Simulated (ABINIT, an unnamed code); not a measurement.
Planning a run of ABINIT 10.8.3 on Cs2SnBr6 (Fm-3m). The input:

```
acell 3*1.0 Angstrom
rprim 
  -0.000000000000 5.493141607300 5.493141607300
  5.493141607300 0.000000000000 5.493141607300
  5.493141607300 5.493141607300 0.000000000000
ntypat 3
znucl 55 50 35
natom 9
typat 1 1 2 3 3 3 3 3 3
xred 
  0.750000000000 0.750000000000 0.750000000000
  0.250000000000 0.250000000000 0.250000000000
  0.000000000000 0.000000000000 0.000000000000
  0.239351610000 0.239351610000 0.760648390000
  0.760648390000 0.760648390000 0.239351610000
  0.760648390000 0.239351610000 0.239351610000
  0.239351610000 0.760648390000 0.239351610000
  0.239351610000 0.760648390000 0.760648390000
  0.760648390000 0.239351610000 0.760648390000
pp_dirpath "pseudos"
pseudos "Cs.upf, Sn.upf, Br.upf"
ecut 38
ngkpt 2 2 2
nshiftk 1
shiftk 0 0 0
kptopt 1
chksymbreak 0
istwfk *1
occopt 1
irdwfk 1
optdriver 4
nband 172
gwcalctyp 0
ecutsigx 38
symsigma 1
nkptgw 1
kptgw 
  0.0000000000 0.0000000000 0.0000000000
bdgw 
  69 73
ecuteps 5.2
irdscr 1
ppmodel 4
indata_prefix "in"
outdata_prefix "out"
tmpdata_prefix "tmp"
```

```sh
OMP_NUM_THREADS=1 mpirun -n 8 abinit run.abi > log
```

How long will it take on 8 MPI ranks of Arm Neoverse V2, shared host, and how much memory?

It took 45 s; on shared hardware allow 22 s to 89 s. Peak host memory was 7.2 GiB.

[Paths, hosts, dates, memory and timing lines, banners, echoed tables and standing remarks are left out of the program output.]

[Logs are printed without paths, hosts, clocks, repeated set-up lines and the standing remarks that a program may print on its own settings, such as how far it seeks lower states.]

[Runs of the session that timed out or met a known fault of the program may be left out.]

[Hosts, paths, dates, database ids (printed as entryN), source tags and the programs' standing remarks are cut or masked in the printed files.]

[G0W0 gaps are taken among the corrected bands and points alone; a level outside them can change the order at an edge.]

[Where the unnamed code stands beside ABINIT at settings called matched, ABINIT's density can come from a denser mesh and the files from another edition; pairs whose starting gaps differed by over 0.03 eV were left out, so agreement reads better than it is.]
